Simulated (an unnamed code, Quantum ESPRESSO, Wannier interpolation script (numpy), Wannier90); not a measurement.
# MnSe in the unnamed code and in Quantum ESPRESSO with Wannier90, part 2 of 2

The same cell of MnSe goes through two programs. Which numbers are robust?

unnamed code, and Quantum ESPRESSO with Wannier90; PBE, plane waves, spinors with spin–orbit coupling; Wannier interpolation.

So far. Step 4 (Berry-phase sums): On the meshes from coarse to fine the spin Hall component y:zx at 300 K reads 16, 15 and 15 (hbar/e) S/cm. The value is small. Step 5 (SCF on spinors, Quantum ESPRESSO): The run ends ferromagnetic, in the typed pattern.

The database entry behind the starting cell is an old determination (1938), so it need not match the best structure at ambient conditions.

## 8. Wannier90

Level of this step: PBE plane-wave DFT on spinors with spin-orbit coupling, PseudoDojo norm-conserving fully relativistic potentials; Wannier functions (Wannier90).

The subspace is chosen for smoothness across the zone with the frozen states kept; with no localisation steps the functions are the projections of the trial orbitals on that subspace.

File w.win:

```
num_wann = 20
num_bands = 32
exclude_bands = 1-18
dis_win_max = 19.22
dis_froz_max = 11.56
dis_num_iter = 40
dis_conv_tol = 1e-7
dis_mix_ratio = 0.8
num_iter = 0
conv_tol = 1e-6
conv_window = 4
num_print_cycles = 50
guiding_centres = true
spinors = true
spn_formatted = true
write_u_matrices = true
begin projections
f=0.000000,0.000000,0.000000:s;d
f=0.250000,0.250000,0.250000:s;p
end projections
begin unit_cell_cart
ang
 0.00000000 2.91000000 2.91000000
 2.91000000 0.00000000 2.91000000
 2.91000000 2.91000000 0.00000000
end unit_cell_cart
begin atoms_frac
Mn 0.00000000 0.00000000 0.00000000
Se 0.25000000 0.25000000 0.25000000
end atoms_frac
mp_grid = 4 4 4
begin kpoints
 0.0000000000 0.0000000000 0.0000000000
 0.0000000000 0.0000000000 0.2500000000
 0.0000000000 0.0000000000 0.5000000000
 ... (the rest of the uniform mesh)
end kpoints
```

On the command line:

```
OMP_NUM_THREADS=1 mpirun -n 2 wannier90.x w > wannier90.out
```

Log:

```text
[excerpt: banners, tables of k-points and intermediate centres left out]
                                    SYSTEM
                                    ------
                              Lattice Vectors (Ang)
                    a_1     0.000000   2.910000   2.910000
                    a_2     2.910000   0.000000   2.910000
                    a_3     2.910000   2.910000   0.000000
                   Unit Cell Volume:      49.28434  (Ang^3)
                        Reciprocal-Space Vectors (Ang^-1)
                    b_1    -1.079585   1.079585   1.079585
[...]
 All done: wannier90 exiting
```

Hardware: 2 MPI ranks of Arm Neoverse V2, shared host.

Wannier90's subspace iteration was stopped at its cap, which is common practice; the check of the interpolation is the first test of the model.

This step gave:

- gauge-invariant spread: 23.76 Å²
- diagonal spread: 0.4302 Å²
- off-diagonal spread: 8.888 Å²
- total spread: 33.08 Å²

Interpolated by postw90 (geninterp) along a path through the zone, the model misses the run's bands near the Fermi energy by 24 meV r.m.s. (215 meV at most).

## 9. Interpolation on dense meshes

The same sums are made on Wannier90's model.

A script takes Wannier90's subspace and gauge as they are, with no iterations of its own, and reads the exact spin matrices. Pairs of states closer than 0.02 eV are damped in the spin and orbital sums (the key broadening serves the optics alone). Meshes are rounded to multiples of the Wannier mesh, and the results are averaged over the point group, which imposes its zeros and equalities. Vectors are given as (σ_yz, σ_zx, σ_xy). The axis is that of the majority spin, which the programs print as a positive magnetization (up less down electrons); the magnetic moment of electrons points against their spin, so papers that count along it give the other sign.

File berry.in:

```
seed = w
model = wannier90
reduce_mesh = true
fermi_energy = 8.62477
temperature = 300
threads = 2
electrons = 13
moments = 0.000 4.225 0.000  0.000 0.094 0.000
meshes = 24 24 24  48 48 48  76 76 76
outer_window = -5.56 19.22
frozen_window = -5.56 11.56
broadening = 0.2
plane = -0.5 -0.5 -0.0  1 0 0  0 1 0
plane_points = 61
node_window = 0.2
node_mesh = 14
```

On the command line:

```
python berry.py berry.in
```

Log:

```text
Wannier interpolation of Berry-phase quantities

 bands 32, functions 20, k-points 64 (4 4 4), neighbours 8
 states in the outer window: 26 to 31; frozen: 17 to 19
 subspace: Omega_I = 23.7625 A^2 [...]; least singular value of the projections 1.81e-10; [...]; share on the trial orbitals 0.9670
 total spread 33.0804 A^2
   n      centre (A)                     spread (A^2)
   1   -0.0152   -0.0274   -0.0004     4.1643
   2    0.0626   -0.0098    0.0077     4.4179
   3    0.0002    0.0000    0.0000     0.7730
   4   -0.0002    0.0000    0.0000     0.7826
   5    0.0001    0.0000    0.0000     0.8283
   6    0.0000    0.0000    0.0000     0.8283
[...]
sums are averaged over 8 operations of the point group (4 with time reversal)
 Fermi level of the model for 13 electrons at 300 K: 8.6446 eV (+20 meV from the typed one)
 model ready after 3 s

 anomalous Hall conductivity at the Fermi level (S/cm)
   mesh            T = 0: yz          zx          xy    |  T: yz          zx          xy       seconds   points summed
   24   24   24          0.0       -21.7         0.0  |         0.0       -30.7         0.0       3.9     13824
   48   48   48          0.0       -15.4         0.0  |         0.0       -28.5         0.0       4.8     16768
   76   76   76          0.0       -23.4         0.0  |         0.0       -28.8         0.0      17.3     61120
 mesh 24 24 24: spin Hall z:xy x:yz y:zx       5.6       1.4      10.6; orbital     -63.5      12.4      -9.0; Nernst   0.000   0.329   0.000
 mesh 48 48 48: spin Hall z:xy x:yz y:zx       5.7       1.1       9.7; orbital     -62.6      12.5      -9.3; Nernst   0.000   0.297   0.000
 mesh 76 76 76: spin Hall z:xy x:yz y:zx       5.7       1.1       9.7; orbital     -62.8      12.7      -9.2; Nernst   0.000   0.309   0.000
 largest part removed by the averaging on the shifted mesh 24 24 24 (noise of model and mesh): ahc 3, shc 3, ohc 12

 at the Fermi level, T = 300 K: states below 13.000, density of states 0.997 /eV a cell
 anomalous Nernst conductivity yz zx xy (A/(m K)):     0.000     0.309     0.000
 plasma energies xx yy zz (eV):    1.162    1.177    1.162
 spin moment of the model (muB):    0.000    4.937    0.000
 orbital moment about the atoms (muB):   0.0000   0.0191   0.0000
 spin Hall conductivity ((hbar/e) S/cm); rows current, columns field
   x         0.0        0.0        0.0
             0.0        0.0        1.1
             0.0       -5.7        0.0
   y         0.0        0.0       -9.7
             0.0        0.0        0.0
             9.7        0.0        0.0
   z         0.0        5.7        0.0
            -1.1        0.0        0.0
             0.0        0.0        0.0
 orbital (atom-centred) Hall conductivity ((hbar/e) S/cm); rows current, columns field
   x         0.0        0.0        0.0
             0.0        0.0       12.7
             0.0       62.8        0.0
   y         0.0        0.0        9.2
             0.0        0.0        0.0
            -9.2        0.0        0.0
   z         0.0      -62.8        0.0
           -12.7        0.0        0.0
             0.0        0.0        0.0
 Berry curvature dipole D_ab:  -0.0007   0.0000   0.0000   0.0000   0.0000   0.0000   0.0000   0.0000   0.0007

[...]
curvature map on 61 x 61 points: largest |Omega| x y z (A^2)      154.5      152.6      372.1

 touching points of neighbouring bands within 0.2 eV: 1 found (0 s; the search isn't exhaustive)
    k (fractional)              lower band  E-EF (eV)  Chern number
   0.0289   0.0002   0.0287       11       0.112       -1

 done after 31 s
```

The job ended after 31 s (2 threads; peak memory 0.16 GiB).

The model follows the run's bands within 1.5 eV of the Fermi energy to 24 meV r.m.s. and 215 meV at worst, inside the 50 and 400 meV that were set as limits.

On the meshes from coarse to fine the Hall conductivity along the spin axis at 300 K reads -31, -28 and -29 S/cm. The value is small.

On the meshes from coarse to fine the spin Hall component y:zx at 300 K reads 11, 10 and 10 (hbar/e) S/cm. The value is small.

## 10. The two chains compared

Potentials: norm-conserving in the unnamed code, norm-conserving in Quantum ESPRESSO (the same PseudoDojo files). Cutoffs 1040 and 1333.4 eV, self-consistent meshes 6×6×6 and 4×4×4, smearing 0.05 and 0.05 eV.

```tsv
quantity	unnamed code	Quantum ESPRESSO
Hall conductivity along the spin axis (S/cm)	-26	-29
spin Hall conductivity ((hbar/e) S/cm)	15	10
miss along the path near the Fermi energy, r.m.s. (eV)	0.02642	0.0238
```

The runs together. Anomalous Hall conductivity against shift of the Fermi energy, zero at the neutral filling:

```tsv
shift of the Fermi energy (eV)	unnamed code (S/cm)	Quantum ESPRESSO (S/cm)
-1.50	-139	-124
-1.35	-185	-193
-1.20	-250	-286
-1.05	-344	-372
-0.95	-398	-408
-0.80	-160	-167
-0.65	-18.5	-13
-0.50	3.6	5.6
-0.35	7.3	7
-0.20	5.7	2.7
-0.05	-12.3	-12.9
0.00	-26.3	-28.8
0.05	-40.4	-54.9
0.20	-94.5	-103
0.35	-90.2	-90.9
0.50	-194	-190
0.65	-511	-485
0.80	-447	-538
0.95	430	356
1.05	388	447
1.20	89.4	91.7
1.35	91.2	64.4
1.50	194	313
```

## 11. What came out

```yaml
hall_conductivity_along_the_spin_axis_dft: -26 S/cm
hall_conductivity_along_the_spin_axis_quantum_espresso: -29 S/cm
spin_hall_conductivity_dft: 15 (hbar/e) S/cm
spin_hall_conductivity_quantum_espresso: 10 (hbar/e) S/cm
```

In words: At the Fermi energy the Hall values are small in both programs, -26 and -29. At the Fermi energy the spin Hall values are small in both programs, 15 and 10. In doubt for the unnamed code: the Hall value (a trial orbital is missing at some k-point) and the spin Hall value (a trial orbital is missing at some k-point). A shift of the Fermi energy by ±0.1 eV moves the largest component of the unnamed-code model between -49.8 and -3.6 S/cm, so doping, disorder or another functional can change it much. In doubt for Quantum ESPRESSO: the Hall value (a trial orbital is missing at some k-point) and the spin Hall value (a trial orbital is missing at some k-point). Over the scan the two curves (zx) lie furthest apart at a shift of 0.90 eV (199 against -83.4), which is 52 % of the larger curve's peak. Both models are summed by one script on like meshes, so this tests the states and the Wannier functions, not the sum. The spin operators differ too: projected for the unnamed code, exact for Quantum ESPRESSO. postw90, at 0 K, on coarse meshes and at the typed Fermi energy, gives a Hall vector of (4, -12, 15) S/cm on 20×20×20; sums at 0 K on such meshes scatter, so these are rough checks. The self-consistent runs give net moments of 4.93 and 4.90 μB a cell. In the results only the spin Hall component with the spin along the moments is given; where spin–orbit splittings are small, it also hangs on the damping of close pairs (0.02 eV here). Only the intrinsic part is computed; wherever there are carriers, scattering adds side-jump and skew parts of either sign. The typed magnetic state was kept; it was not shown to be the lowest, and a real sample may order otherwise.

[Logs and program files are shortened in this print: banners, set-up blocks, solver, clock and traceback lines can be left out without a mark of their own.]

[Logs are printed without paths, hosts, clocks, repeated set-up lines and the standing remarks that a program may print on its own settings, such as how far it seeks lower states.]

[Hosts, paths, dates, database ids (printed as entryN), source tags and the programs' standing remarks are cut or masked in the printed files.]

[Where a cell is said to come from a database of computed structures, the database is the Materials Project.]

[Lattice constants of own cells that a recipe calls measured were typed without a cited source.]

[This study's Quantum ESPRESSO runs used version 7.5.]
